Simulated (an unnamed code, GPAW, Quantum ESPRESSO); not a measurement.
# Bands by layer and vacuum level of monolayer H-WTe2, part 2 of 9

Wanted: the bands by layer, the work function or ionisation potential, and valence spectra of monolayer H-WTe2.

unnamed code, Quantum ESPRESSO 7.5 and GPAW 26.7.0; DFT, LDA, plane-wave PAW, default files, scalar-relativistic (the session's first sound run).

So far, gap on the k-mesh (eV): step 2 (the crystal that the slab is cut from) 1.01.

## 4. Bands by layer

The main run: bands along the zone's path, the projected DOS and the planar potential.

File input.yaml:

```yaml
crystal:
  lattice:
    - [3.5605951588, 3.0e-10, 0.0]
    - [-1.7802975797, 3.08356586, 0.0]
    - [0.0, 0.0, 18.586573576]
  atoms:
    - { symbol: Te, position: [0.3333333333, 0.6666666667, 0.5945930956] }
    - { symbol: W, position: [0.0, 0.0, 0.5] }
    - { symbol: Te, position: [0.3333333333, 0.6666666667, 0.4054069044] }
kpoints:
  mp_grid: { grid: [12, 12, 1] }
scf:
  occupations: { method: fermi_dirac, width: 0.02 }
  n_extra_bands: 8
hamiltonian:
  xc: lda
  pseudopotentials: { kind: paw }
output:
  forces: true
  write_potential: true
  volumetric_format: []
  efg: { contact_densities: true }
  dos:
    projected: true
    de: 0.05
    e_range: [-30, 12]
    method: { smearing: { sigma: 0.12, scheme: gaussian } }
  eigenstates:
    kpoints:
      - [0.33333333, 0.33333333, 0.0]
      - [0.31666667, 0.31666667, 0.0]
      - [0.3, 0.3, 0.0]
      - [0.28333333, 0.28333333, 0.0]
      - [0.26666667, 0.26666667, 0.0]
      - [0.25, 0.25, 0.0]
      # [... 40 more points ...]
      - [0.36666667, 0.26666667, 0.0]
      - [0.35, 0.3, 0.0]
    e_range: [-8.0, 6.0]
    unfold:
      supercell_matrix: [[1, 0, 0], [0, 1, 0], [0, 0, 1]]
      layers:
        axis: 3
        edges: [0.190198, 0.429055, 0.467719, 0.532281, 0.570944, 0.809802]
```

Run with:

```bash
> dft run input.yaml --threads 4 --pin off --max-ram 12288MiB --backend cpu --events-out ev --progress --plain --runs-dir out
```

Numbers of over 12 decimals in the logs are rounded to 6 here.

Log:

```text
[...]
Crystal: 3 atoms, lattice volume = 204.068 Å³
Basis set: ecut = 420 eV, 3945 PW (Γ)
Bands: 31, of which v1, the nominal top of the filled ones, is band 23 counted from 1 (22 counted from 0)
Symmetry: 12 space group operations
[...]
k-points: 19 of 144 (time reversal used)
[...]
SCF iter   1: F=—  HF=-23784.329455 eV  |F-HF|=—  |Δ(HF+E_count)|=         —  Δρ=4.14e-3  dr2=2.63e-2  ethr=1.77e-3  ⟨swp⟩=10.3  Hψ=3195  notcnv=0
[...]
SCF iter   7: F=-23784.326403 eV  HF=-23784.326403 eV  |F-HF|=1.19e-8  |Δ(HF+E_count)|=   5.08e-7  Δρ=2.78e-6  dr2=2.05e-8  ethr=2.17e-10  ⟨swp⟩=19.0  Hψ=4881  notcnv=0
SCF 1 converged in 7 iterations: F = -23784.326403 eV  dr2 = 2.05e-8
[...]
SCF converged after 7 iterations
Free energy (F): -23784.326403 eV
[...]
Internal energy: -23784.326403 eV  (E = F + TS)
E sigma→0 (E₀):  -23784.326403 eV
Fermi energy:    1.836305 eV
[...]
--- Forces (eV/Å), atoms counted from 1 ---
  atom   1  Te    -0.00000000    -0.00000000     0.12418762
  atom   2  W     -0.00000000     0.00000000     0.00000000
  atom   3  Te    -0.00000000    -0.00000000    -0.12418762
  max |Σ_I F_I| component: 5.55e-17 eV/Å
[...]
atom   1  Te V_zz =   -19.384459   η = 0.0000   by run symmetry: allowed
            electrostatic potential = -8639.865988 V   contact ρ = 1462958.021140 e/Å³
  atom   2  W  V_zz =   -22.529990   η = 0.0000   by run symmetry: allowed
            electrostatic potential = -14795.409775 V   contact ρ = 8788615.216659 e/Å³
  atom   3  Te V_zz =   -19.384459   η = 0.0000   by run symmetry: allowed
            electrostatic potential = -8639.865988 V   contact ρ = 1462958.021140 e/Å³
--- Band table (eV; the first three rows and the last of 19) ---
  k-point 0: bands = [... 19 lower, -0.3645, 0.3581, 0.3581, 1.0293, 4.4762, 4.4762, 4.8125, 4.8125, ... 4 higher]
  k-point 1: bands = [... 19 lower, -0.5405, 0.2136, 0.4660, 1.0060, 4.1357, 4.2416, 4.6064, 4.6093, ... 4 higher]
  k-point 2: bands = [... 19 lower, -0.3053, -0.1344, 0.4443, 0.8702, 3.4808, 3.7477, 4.1468, 4.8994, ... 4 higher]
  k-point 18: bands = [... 19 lower, -1.8091, -1.6953, -0.3483, 1.3623, 2.3103, 3.6644, 4.2803, 5.8557, ... 4 higher]
```

Wall time 7.1 s (4 threads of Intel Xeon Platinum 8488C (Sapphire Rapids), shared host); peak memory 0.66 GiB.

This step gave:

- free energy: -23784.3264 eV
- Fermi energy: 1.836 eV
- gap on the k-mesh: 0.9479 eV
- share of occupied states in no projected shell: 0.0128 of the occupied states in the window
- ionisation potential, upper face: 5.079 eV
- upper vacuum level less the lowest empty level (Kohn–Sham affinity): 4.131 eV
- ionisation potential, lower face: 5.079 eV

A(k,E), total over k along the path and E. Zero: valence-band maximum.

Ten even steps from '0' (0.0 eV⁻¹) to '9' (5.8 eV⁻¹), each cell a mean:
```
000000123202420123100333443000
100000000269897400013233332001
232221002551005544310000002542
222224666300000242322223322012
001442330000000002334432233100
231000000000000000000000000232
000000000000000000000000000000
220000000000000000000000000022
013223223333333331000123323200
000013332246564335565543100000
112220122321111345533332442211
110002113358786312210000021011
000131223420002430012323212000
666532322100000132100000013666
113312120000000002210222233311
320143210000000000244100000023
123213210000000001210223333211
433220013100000121012000000144
000000000023332100000310012200
000000000000000000000022310000
000000000000000000000000000000
000000000000000000000000000000
```
Columns: k along the path (Å⁻¹) from 0 to 2.78; rows upwards: E (eV) from -7.23 to 3.84.

A(k,E), top over k along the path and E. Zero: valence-band maximum.

Values in eV⁻¹, 12 rows by 16 columns, each cell a mean:
```
0.03 0.02 0.04 0.17 0.28 0.62 1.20 0.89 0.39 0.25 0.14 0.37 0.49 0.67 0.17 0.03
0.31 0.28 0.22 0.29 0.59 0.61 0.12 0.38 0.71 0.45 0.19 0.03 0.07 0.06 0.34 0.32
0.02 0.10 0.23 0.34 0.17 0.02 0.01 0.01 0.07 0.23 0.29 0.19 0.08 0.05 0.04 0.02
0.03 0.01 0.01 0.02 0.01 0.01 0.01 0.01 0.01 0.01 0.01 0.01 0.01 0.01 0.01 0.03
0.09 0.12 0.13 0.15 0.29 0.22 0.22 0.21 0.19 0.10 0.03 0.18 0.29 0.18 0.12 0.10
0.16 0.27 0.37 0.39 0.28 0.37 0.35 0.34 0.44 0.63 0.64 0.51 0.41 0.44 0.22 0.16
0.16 0.05 0.23 0.25 0.35 0.39 0.36 0.43 0.30 0.15 0.18 0.21 0.23 0.23 0.21 0.17
0.75 0.75 0.37 0.37 0.21 0.04 0.01 0.01 0.16 0.28 0.09 0.05 0.11 0.31 0.62 0.73
0.30 0.27 0.49 0.31 0.03 0.01 0.00 0.01 0.01 0.14 0.46 0.47 0.17 0.14 0.14 0.31
0.52 0.42 0.22 0.12 0.24 0.17 0.04 0.10 0.20 0.21 0.24 0.20 0.36 0.37 0.40 0.54
0.02 0.02 0.01 0.00 0.01 0.07 0.23 0.14 0.02 0.01 0.01 0.19 0.29 0.27 0.15 0.02
0.00 0.00 0.00 0.00 0.00 0.00 0.00 0.00 0.00 0.00 0.00 0.01 0.01 0.01 0.01 0.00
```
Columns: k along the path (Å⁻¹) from 0 to 2.78; rows upwards: E (eV) from -7.23 to 3.84.

A(k,E), middle over k along the path and E. Zero: valence-band maximum.

Ten even steps from '0' (0.00 eV⁻¹) to '9' (2.09 eV⁻¹), each cell a mean:
```
000000121101310112100222331000
200000000145454200012122221012
353211002430003433310000002763
124445765200000142333356654111
003773430000000002346766566200
462001000000000000000000000454
000000000000000000000000000000
530000000000000000000000000145
015444223223222231000011234310
000001221125553113576543100000
111100023321101355411111221111
100001113469997411210000010001
000010111441003410002222111000
332211112100000131000000011233
012211020000000001100222233210
110023200000000000132100000011
001002210000000001210000000000
111110013100000121011000000011
000000000023332100000100000000
000000000000000000000001100000
000000000000000000000000000000
000000000000000000000000000000
```
Columns: k along the path (Å⁻¹) from 0 to 2.78; rows upwards: E (eV) from -7.23 to 3.84.

Peaks of A(k,E) at the labelled points: for each region the eleven nearest the zero at most, each over 6 % of that point's highest, and the highest may be left out; weight and spread sum the levels within three half widths or 0.3 eV, so near peaks share levels. Peaks of the spectral function, the first 40 of 78 rows:

```tsv
point	weight on	E (eV)	A (1/eV)	weight near the peak	rms spread of levels (eV)
K	total	-4.75	6.652	2	0.118
K	total	-4.05	6.46	1	0
K	total	-3.17	7.452	2	0.057
K	total	-3.07	7.399	2	0.057
K	total	-1.71	6.345	1	0
K	total	-0.01	6.31	1	0
K	total	0.95	6.314	1	0
K	total	2.29	6.267	1	0
K	total	2.91	6.392	1	0
K	top	-4.99	1.814	0.528	0.117
K	top	-4.75	1.643	0.528	0.117
K	top	-4.05	1.742	0.27	0
K	top	-3.17	2.011	0.633	0.056
K	top	-3.07	2.676	0.633	0.056
K	top	-1.71	1.647	0.26	0
K	top	-0.01	0.593	0.094	0
K	top	2.29	1.521	0.244	0
K	top	2.91	0.605	0.093	0
K	middle	-4.97	0.553	0.239	0.112
K	middle	-4.75	1.024	0.239	0.112
K	middle	-4.05	1.177	0.182	0
K	middle	-3.17	2.293	0.389	0.031
K	middle	-1.71	1.332	0.209	0
K	middle	-0.01	4.261	0.676	0
K	middle	0.95	4.208	0.668	0
K	middle	2.29	2.012	0.318	0
K	middle	2.91	4.109	0.646	0
Γ	total	-5.53	6.373	1	0
Γ	total	-1.99	13	3	0.122
Γ	total	-1.73	6.893	3	0.122
Γ	total	-1.01	12.82	2	0
Γ	total	-0.33	6.341	1	0
Γ	total	3.11	13.04	2	0
Γ	total	3.45	12.98	2	0
Γ	top	-5.53	1.511	0.237	0
Γ	top	-1.99	1.105	0.483	0.122
Γ	top	-1.73	2.094	0.483	0.122
Γ	top	-1.01	1.556	0.242	0
Γ	top	-0.33	1.081	0.171	0
Γ	top	3.11	3.846	0.589	0
```

The DOS has structure finer than the step of the table below, so its rows give means over 0.5 eV, whole bins alone (the curve runs from -14.9 to 5.55 eV). Peaks (eV: height): total -1.55: 6.72, 1.95: 5.14, 2.45: 4.31, 3.95: 3.86; Te 5p -4.65: 2.14, -3.55: 2.21, -1.55: 3.94, -0.85: 2.02; W 5d -1.55: 2.41, -0.45: 2.36, 1.95: 3.56, 2.45: 2.18; Te 5s -11.45: 1.79, -11.05: 2.78; W 6s -5.25: 0.295, 3.45: 0.391, 4.35: 0.744, 5.45: 0.375.

* holds the states left over by the projection beside any projected weight of its own. DOS against E, zero at the valence-band maximum; means over each step; values in states/eV/cell:

```tsv
E (eV)	total	Te 5p	W 5d	Te 5s	W 6s	W 6p*	Te 4d
-14.0	0	0	0	0	0	0	0
-13.5	0.00277	5.9e-5	3.9e-6	0.00173	9.8e-4	0	1.8e-8
-13.0	0.369	0.0133	0.00140	0.233	0.121	4.2e-4	9.7e-6
-12.5	0.575	0.0356	0.00632	0.378	0.153	0.00176	4.0e-5
-12.0	0.750	0.0507	0.0165	0.554	0.124	0.00462	8.3e-5
-11.5	1.74	0.0988	0.0798	1.45	0.100	0.0143	2.2e-4
-11.0	2.74	0.118	0.248	2.29	0.0620	0.0204	3.6e-4
-10.5	1.80	0.0251	0.276	1.50	0.00158	0.00453	1.5e-4
-10.0	0.0122	4.0e-5	0.00204	0.0101	0	9.0e-6	2.6e-7
-9.5	0	0	0	0	0	0	0
-9.0	0	0	0	0	0	0	0
-8.5	0	0	0	0	0	0	0
-8.0	0	0	0	0	0	0	0
-7.5	0	0	0	0	0	0	0
-7.0	0	0	0	0	0	0	0
-6.5	2.0e-5	1.4e-5	0	0	3.1e-6	0	7.4e-9
-6.0	0.268	0.183	0.0312	0.00872	0.0407	0.00365	1.2e-4
-5.5	1.25	0.810	0.198	0.0596	0.167	0.0171	7.4e-4
-5.0	1.80	1.11	0.394	0.0899	0.178	0.0253	0.00123
-4.5	2.35	1.58	0.633	0.0653	0.0386	0.0317	0.00109
-4.0	2.04	1.30	0.420	0.160	0.121	0.0355	9.2e-4
-3.5	2.65	1.57	0.780	0.168	0.0832	0.0473	0.00162
-3.0	2.53	1.67	0.747	0.0542	0.0145	0.0464	0.00142
-2.5	2.71	1.46	1.16	0.0299	0.0238	0.0429	0.00201
-2.0	1.75	0.837	0.858	0.0160	0.00542	0.0299	0.00134
-1.5	4.30	2.59	1.48	0.118	0.0233	0.0867	0.00172
-1.0	2.79	1.69	0.964	0.0389	0.0162	0.0760	0.00130
-0.5	3.17	1.04	1.97	0.0401	0.0343	0.0861	0.00147
0.0	0.395	0.0776	0.297	0.00132	0.00809	0.0109	1.3e-4
0.5	0.00149	7.9e-5	0.00121	0	1.7e-4	3.5e-5	4.3e-7
1.0	0.227	0.0133	0.185	6.8e-5	0.0234	0.00497	5.3e-5
1.5	2.58	0.589	1.80	0.0182	0.0902	0.0886	0.00102
2.0	3.75	0.981	2.44	0.0526	0.121	0.147	0.00133
2.5	3.26	1.27	1.62	0.123	0.0191	0.219	0.00224
3.0	1.68	0.806	0.624	0.0517	0.0560	0.144	9.5e-4
3.5	2.01	0.874	0.545	0.0447	0.267	0.278	0.00121
4.0	2.96	1.35	1.11	0.0981	0.100	0.299	0.00135
4.5	1.84	0.413	0.277	0.0609	0.409	0.678	7.3e-4
5.0	1.40	0.103	0.0368	0.0204	0.172	1.07	2.2e-4
```

This run's widths, added to any smearing of the DOS itself: Gaussian 0.2 eV, Lorentzian 0.05 eV plus 0.03 an eV of depth. Intensity against binding energy, zero at the valence-band maximum; values in % of the maximum within 13 eV:

```tsv
binding energy (eV)	21.2 eV	60 eV	1486.7 eV	5414.7 eV
-1	0.641	0.649	0.676	0.682
0	10.8	13.9	10.9	9.80
1	58.0	50.8	57.2	56.6
2	42.6	44.0	42.4	40.3
3	51.1	40.1	50.7	51.7
4	35.8	25.9	38.4	42.4
5	28.6	20.8	30.2	33.0
6	5.44	3.31	5.91	6.79
7	0.707	0.631	1.01	1.26
8	0.398	0.510	0.894	1.25
9	0.386	0.780	1.50	2.28
10	1.40	3.79	7.25	11.4
11	7.11	23.0	49.2	79.0
12	-	6.58	17.4	29.1
13	-	2.24	6.50	11.1
14	-	0.423	1.03	1.68
```

Maxima picked by a test of local sharpness, so broad peaks and shoulders can be missing; peaks within 0.45 eV of a curve's cut are left out. Valence peaks, by row:

```tsv
photon energy (eV)	binding energy (eV)	height (% of the maximum within 13 eV)	main shell	its share (%)
21.2	10.73	8.625	W 5d	84.56
21.2	4.626	46.61	Te 5p	57.78
21.2	3.626	54.98	Te 5p	54.75
21.2	2.776	58.85	W 5d	54.58
21.2	2.526	58.82	W 5d	57.92
21.2	1.526	100	W 5d	51.5
21.2	0.526	82.59	W 5d	76.23
60	10.78	24.49	Te 5s	52.93
60	4.626	35.25	W 5d	84.69
60	3.576	45.08	W 5d	85.2
60	2.576	57.12	W 5d	91.87
60	1.526	87.98	W 5d	89.34
60	0.526	100	W 5d	96.08
1487	10.93	49.94	Te 5s	83.12
1487	5.176	29.69	Te 5p	54.88
1487	4.626	47.17	Te 5p	52.26
1487	3.626	57.95	Te 5p	47.54
1487	2.776	58.38	W 5d	55.82
1487	2.576	58.41	W 5d	59.72
1487	1.526	100	W 5d	52.25
1487	0.526	83.26	W 5d	76.72
5415	10.93	79.87	Te 5s	90.12
5415	5.176	33.11	Te 5p	56.02
5415	4.626	49.3	Te 5p	56.93
5415	3.626	61.61	Te 5p	50.91
5415	2.826	57.4	Te 5p	50.46
5415	2.526	56.57	W 5d	51.04
5415	1.526	100	Te 5p	50.2
5415	0.576	76.58	W 5d	68.23
```

From the valence-band maximum. Planar mean, electrostatic potential against z:

z (Å), planar mean, electrostatic potential (eV) and a bar from the least value:
```
      0.0        5.1 ##############################
      0.5        5.1 ##############################
      1.0        5.1 ##############################
      1.5        5.1 ##############################
      2.0        5.1 ##############################
      2.5        5.1 ##############################
      3.0        5.1 ##############################
      3.5        5.1 ##############################
      4.0        5.1 ##############################
      4.5        5.1 ##############################
      5.0        5.0 ##############################
      5.5        4.9 ##############################
      6.0        4.2 ############################
      6.5        1.3 #######################
      7.0       -2.9 ################
      7.5        0.3 ######################
      8.0       -3.6 ###############
      8.5       -5.7 ###########
      9.0      -11.4 #
      9.5      -12.3 
     10.0       -6.3 ##########
     10.5       -4.3 ##############
     11.0        0.4 ######################
     11.5       -2.5 #################
     12.0        0.3 ######################
     12.5        3.9 ############################
     13.0        4.8 ##############################
     13.5        5.0 ##############################
     14.0        5.1 ##############################
     14.5        5.1 ##############################
     15.0        5.1 ##############################
     15.5        5.1 ##############################
     16.0        5.1 ##############################
     16.5        5.1 ##############################
     17.0        5.1 ##############################
     17.5        5.1 ##############################
     18.0        5.1 ##############################
```

Shapes are the site's partial DOS without matrix elements, which overweights lines from ligand s bands. Intensity, W L-beta5 against emission energy less the core level's binding energy, zero at the valence-band maximum; read off at these points:

```tsv
emission energy less the core level's binding energy (eV)	intensity, W L-beta5 (% of the unpolarised maximum)
-14.50	7.91
-14.00	8.89
-13.50	10.1
-13.00	11.4
-12.50	12.9
-12.00	14.5
-11.50	16.1
-11.00	17.5
-10.50	18.7
-10.00	19.6
-9.50	20.6
-9.00	21.9
-8.50	23.7
-8.00	26.3
-7.50	29.7
-7.00	34.1
-6.50	39.6
-6.00	46.3
-5.50	53.8
-5.00	62.0
-4.50	70.3
-4.00	78.5
-3.50	86.1
-3.00	92.6
-2.50	97.4
-2.00	99.8
-1.85	100.0
-1.50	99.3
-1.00	95.3
-0.50	88.1
0.00	78.3
0.50	67.3
1.00	56.6
```

Sums over each group's atoms; left-over states aren't shared out by site. Site centres, by row:

```tsv
group	element	shell	occupied states	centre of occupied part (eV)	centre up to the window's top (eV)
layer 1	Te	5s	1.817	-10.32	-9.455
layer 1	Te	5p	4.065	-3.033	-1.295
layer 1	Te	4d	0.003997	-3.22	-0.9367
layer 2	W	6s	0.6576	-7.604	-1.573
layer 2	W	5d	5.278	-2.693	-0.3568
layer 3	Te	5s	1.817	-10.32	-9.455
layer 3	Te	5p	4.065	-3.033	-1.295
layer 3	Te	4d	0.003997	-3.22	-0.9367
```

Window up to 5.5 eV. Shell moments, by row:

```tsv
element	shell	occupied states an atom	centre of occupied part (eV)	rms width of occupied part (eV)	centre up to the window's top (eV)	rms width up to the window's top (eV)
Te	5s	1.817	-10.32	2.645	-9.455	4.213
Te	5p	4.065	-3.033	1.951	-1.295	3.244
W	6s	0.6576	-7.604	4.093	-1.573	6.465
W	6p*	0.2928	-3.021	2.833	3.532	2.872
W	5d	5.278	-2.693	2.512	-0.3568	3.239
```

The broadened DOS, unweighted empty DOS by E, zero at the valence-band maximum; read off at these points:

```tsv
E (eV)	broadened DOS, unweighted empty DOS (states/eV/cell)
-0.95	0
-0.75	0
-0.55	0
-0.35	0
-0.15	0
0.05	2.4e-5
0.25	5.1e-4
0.45	0.00534
0.65	0.0313
0.85	0.124
1.05	0.389
1.25	1.04
1.45	2.21
1.65	3.46
1.85	3.98
2.15	3.56
2.35	3.39
2.55	3.01
2.75	2.39
2.95	1.87
3.15	1.62
3.35	1.79
3.55	2.17
3.75	2.60
3.95	2.87
4.15	2.67
4.35	2.23
4.55	1.73
4.75	1.40
4.95	1.38
```

Recipe: projected DOS times atomic cross section and asymmetry factor (linear light, 10° from the polarisation), occupied states only, Fermi edge at 77 K, a Lorentzian width of 0.05 eV growing by 0.03 eV per eV of binding energy, and a resolution of 0.2 eV. Each atom is damped by exp[−depth/(λ cos θ)], θ = 30° from the normal, λ from the universal curve. Curves are cut 10 eV under the photon energy, above any shell that the free atom's threshold puts out of reach, or at the lower edge of the window: 11.2 eV at 21.2 eV, 14.9 eV at 60 eV, 14.9 eV at 1486.7 eV and 14.9 eV at 5414.7 eV. A star in tables and legends marks shells that hold the states left over by the projection (1.3 % of the filled ones), a stand-in for orbitals that the files don't project on. Matrix elements of the solid and inelastic losses aren't modelled, nor non-dipole terms, which matter above 3 keV.

How the area divides among the shells (%):

```tsv
shell	21.2 eV	60 eV	1486.7 eV	5414.7 eV
Te 5s	0.2	9.0	21.9	33.1
Te 5p	45.8	7.6	33.3	33.0
W 6s	0.0	0.3	1.1	2.1
W 5d	53.8	82.6	43.2	31.5
```

Regions along c: top from 10.6 to 15.1 Å, middle from 8.7 to 9.9 Å.

States with weight above 0.08 nearest the zero at K of the zone, within the window kept, -5.9 to 3.9 eV (levels that the program groups as degenerate share a row):

```tsv
E (eV)	weight, total	weight, top	weight, middle
-4.98	1.00	0.28	0.08
-4.74	1.00	0.24	0.16
-4.05	1.00	0.27	0.18
-3.17	1.00	0.25	0.36
-3.06	1.00	0.38	0.03
-1.71	1.00	0.26	0.21
0.00	1.00	0.09	0.68
0.95	1.00	0.02	0.67
2.30	1.00	0.24	0.32
2.92	1.00	0.09	0.65
```

States with weight above 0.08 nearest the zero at Γ of the zone, within the window kept, -5.9 to 3.9 eV (levels that the program groups as degenerate share a row):

```tsv
E (eV)	weight, total	weight, top	weight, middle
-5.53	1.00	0.24	0.38
-1.99	2.00	0.16	1.21
-1.73	1.00	0.32	0.07
-1.00	2.00	0.24	0.69
-0.33	1.00	0.17	0.28
3.11	2.00	0.59	0.32
3.45	2.00	0.63	0.49
```

States with weight above 0.08 nearest the zero at M of the zone, within the window kept, -5.9 to 3.9 eV (levels that the program groups as degenerate share a row):

```tsv
E (eV)	weight, total	weight, top	weight, middle
-4.66	1.00	0.34	0.07
-3.59	1.00	0.22	0.39
-2.54	1.00	0.18	0.25
-1.60	1.00	0.29	0.17
-0.89	1.00	0.14	0.43
-0.60	1.00	0.29	0.15
1.67	1.00	0.04	0.79
2.00	1.00	0.03	0.70
3.04	1.00	0.28	0.23
3.58	1.00	0.22	0.25
```

The largest force component on a free atom is 0.124 eV/Å. The relaxation held a dispersion term that this run leaves out, so the two needn't agree; the term doesn't enter the levels.

(Continued in part 3 of 9.)

[Logs are printed without paths, hosts, clocks, repeated set-up lines and the standing remarks that a program may print on its own settings, such as how far it seeks lower states.]

[Hosts, paths, dates, database ids (printed as entryN), source tags and the programs' standing remarks are cut or masked in the printed files.]

[Maps of the electrostatic potential energy from the unnamed code leave out the sawtooth potential of an applied field or a dipole correction, so their vacuum need not be flat; work functions include it.]
